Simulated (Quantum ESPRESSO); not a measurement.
# PbSe (Clausthalite): phonons by level of theory, part 5 of 5

Wanted: the same phonon run on PbSe (Clausthalite) at several levels.

Quantum ESPRESSO 7.5; DFT LDA, scalar-relativistic, plane waves, GBRV ultrasoft pseudopotentials.

So far. Step 16 (Zone-centre analysis, Wu-Cohen GGA, GBRV ultrasoft): With Wu-Cohen GGA and GBRV ultrasoft the highest optical mode lies at 50 cm⁻¹, +21.1 % from the first level, in a cell 3.2 % larger. Step 22 (Linear response at Γ, PBE+D3(BJ), GBRV ultrasoft): The acoustic modes at Γ come out as far as 0.7 cm⁻¹ from zero, where they should vanish, a small numerical error; the Born charges miss their sum rule by 1.0e-5 e, which is good.

## 23. Modes with the sum rule, PBE+D3(BJ), GBRV ultrasoft

Level of this step: DFT PBE+D3(BJ), scalar-relativistic, plane waves, GBRV ultrasoft pseudopotentials (Quantum ESPRESSO).

File dynmat.in:

```
 &input
    fildyn='g.dyn',
    asr='simple',
    fileig='dynmat.eig',
    lperm=.true.,
 /
```

Launch:

```sh
$ dynmat.x -in dynmat.in > dynmat.out
```

Log:

```text
[banners, grids, parts of the stress and lines that vanish by symmetry left out]
[banner, memory and clock lines left out]
Program DYNMAT v.7.5

     Reading Dynamical Matrix from file g.dyn
     ...Force constants read
     ...epsilon and Z* read
     A direction for q was not specified:TO-LO splitting will be absent

     Polarizability (A^3 units)
     multiply by 0.115725 for Clausius-Mossotti correction
       104.957407   -0.000000   -0.000000
        -0.000000  104.957407    0.000000
[...]
IR activities are in (D/A)^2/amu units

# mode   [cm-1]    [THz]      IR
    1      0.00    0.0000    0.0000
    2      0.00    0.0000    0.0000
    3      0.00    0.0000    0.0000
    4     52.75    1.5813    8.8132
    5     52.75    1.5813    8.8132
    6     52.75    1.5813    8.8132

Electronic dielectric permittivity tensor (relative, adimensional)
[...]
... with zone-center polar mode contributions
[...]
0.000000  141.348458    0.000000
         0.000000    0.000000  141.348458
```

It took 0.66 s on 1 thread of Intel Xeon Platinum 8259CL at 2.50GHz (Skylake/Cascade Lake), shared host.

Numbers from this step:

* highest optical zone-centre mode (no LO-TO term): 52.75 cm⁻¹
* lowest optical zone-centre mode: 52.75 cm⁻¹
* mean static dielectric constant: 141.3

Unit eigenvectors of the mass-weighted matrix after the sum rule; no LO-TO term. Modes at Γ, with each element's share of the kinetic energy:

```
mode  frequency (cm⁻¹)  symmetry  Pb %  Se %
   1               0.0  acoustic    72    28
   2               0.0  acoustic    72    28
   3               0.0  acoustic    72    28
   4              52.8       T1u    28    72
   5              52.8       T1u    28    72
   6              52.8       T1u    28    72
```

With PBE+D3(BJ) and GBRV ultrasoft the highest optical mode lies at 53 cm⁻¹, +27.8 % from the first level, in a cell 4.6 % larger.

## 24. Check by a frozen phonon, PBE+D3(BJ), GBRV ultrasoft

The atoms are moved along one mode, by 0.015 Å at most in any Cartesian component, and the restoring forces give its frequency without the response code: a check of the response kernel of this functional.

File frozen.in:

```
 &control
    calculation='scf',
    prefix='x',
    outdir='./tmp',
    pseudo_dir='./pseudo',
    tprnfor=.true.,
 /
 &system
    ibrav=0,
    nat=2,
    ntyp=2,
    ecutwfc=40.0,
    ecutrho=240.0,
    occupations='fixed',
    nbnd=12,
    vdw_corr='grimme-d3',
    dftd3_version=4,
    dftd3_threebody=.false.,
 /
 &electrons
    conv_thr=1.0d-11,
    mixing_beta=0.7,
    electron_maxstep=100,
 /
ATOMIC_SPECIES
 Pb    207.2000  Pb.upf
 Se     78.9710  Se.upf
CELL_PARAMETERS angstrom
    -3.064105819    0.000000000    3.064105819
     0.000000000    3.064105819    3.064105819
    -3.064105819    3.064105819    0.000000000
ATOMIC_POSITIONS crystal
 Pb     0.000932879  -0.000932879   0.000932879
 Se     0.497552304   0.502447696   0.497552304
K_POINTS automatic
 12 12 12 0 0 0
```

Launch:

```sh
$ OMP_NUM_THREADS=1 mpirun -n 4 pw.x -nk 4 -in frozen.in > frozen.out
```

Log:

```text
[banners, grids, parts of the stress and lines that vanish by symmetry left out]
[banner, memory and clock lines left out]
Program PWSCF v.7.5

[...]
kinetic-energy cutoff     =      40.0000  Ry
     charge density cutoff     =     240.0000  Ry
     scf convergence threshold =      1.0E-11
[...]
Exchange-correlation= SLA  PW   PBE  PBE
                           (   1   4   3   4   0   0   0)
[...]
8 Sym. Ops. (no inversion) found
[...]
number of k points=   163
[...]
c_bands:  1 eigenvalues not converged
[...]
End of self-consistent calculation
[...]
highest occupied, lowest unoccupied level (ev):     8.1342    8.4452
!    total energy              =    -207.89539292 Ry
[...]
convergence has been achieved in  11 iterations
[...]
atom    1 type  1   force =     0.00047662    0.00000000   -0.00000000
     atom    2 type  2   force =    -0.00047662   -0.00000000    0.00000000
     Total force =     0.000674     Total SCF correction =     0.000000

     XML data file, charge density, pseudopotentials, collected wavefunctions
```

Elapsed: 26 s, on 4 MPI ranks; 1.7 min of CPU time.

Numbers from this step:

| Item | Value |
| --- | --- |
| gap on the k-mesh | 0.3110 eV |
| frequency from the forces | 53 cm⁻¹ |
| frequency from linear response | 52.8 cm⁻¹ |

The forces give 53.0 cm⁻¹ against 52.8 cm⁻¹ from linear response after the sum rule.

## 25. The ladder

Simple sum rule. Levels:

```
  functional      potentials  ecutwfc (Ry)    k mesh  volume (Å³/atom)  pressure (GPa)  gap (eV)  optical mode 1 (cm⁻¹)  optical mode 2 (cm⁻¹)  optical mode 3 (cm⁻¹)  mean ε∞  CPU time (s)
         LDA  GBRV ultrasoft            40  12x12x12             27.49            0.01     0.042                  41.29                  41.29                  41.29        –         871.3
         PBE  GBRV ultrasoft            40  12x12x12             29.96            0.03     0.432                  30.83                  30.83                  30.83     20.6          1317
Wu-Cohen GGA  GBRV ultrasoft            40  12x12x12             28.38            0.02     0.157                  50.01                  50.01                  50.01        –         986.3
  PBE+D3(BJ)  GBRV ultrasoft            40  12x12x12             28.77            0.03     0.305                  52.75                  52.75                  52.75    23.92          1257
```

## 26. Results

```
space group after relaxation                                                        : Fm-3m
volume per atom                                                                     : 27.5 Å³
gap on the k-mesh                                                                   : 0.0418 eV
highest optical zone-centre mode (no LO-TO term)                                    : 41.3 cm⁻¹
imaginary optical modes at the zone centre, first level (no q mesh in this session) : none
highest listed optical mode, LDA with GBRV ultrasoft                                : 41.29 cm⁻¹
highest listed optical mode, PBE with GBRV ultrasoft                                : 30.83 cm⁻¹
highest listed optical mode, Wu-Cohen GGA with GBRV ultrasoft                       : 50.01 cm⁻¹
highest listed optical mode, PBE+D3(BJ) with GBRV ultrasoft                         : 52.75 cm⁻¹
```

What this shows: Counted from their means, the levels span 8.6 % in volume and 50.1 % in the highest listed mode. ε∞ runs from 20.60 to 23.92 over the levels. At the LDA level the optical modes of PbSe (Clausthalite) at the zone centre lie at 41 cm⁻¹. The gap of the first level, 0.042 eV, is of the size of the smearing, so its band edges are partly filled; its soft modes are unreliable, and so are shifts counted from them. These are harmonic frequencies at zero temperature: anharmonic shifts and linewidths and thermal expansion are left out. Spin-orbit coupling is left out, which can matter for the heavy elements here.

[Host names and launcher messages were left out of these logs when they were recorded.]

[Logs are printed without paths, hosts, clocks, repeated set-up lines and the standing remarks that a program may print on its own settings, such as how far it seeks lower states.]

[Hosts, paths, dates, database ids (printed as entryN), source tags and the programs' standing remarks are cut or masked in the printed files.]
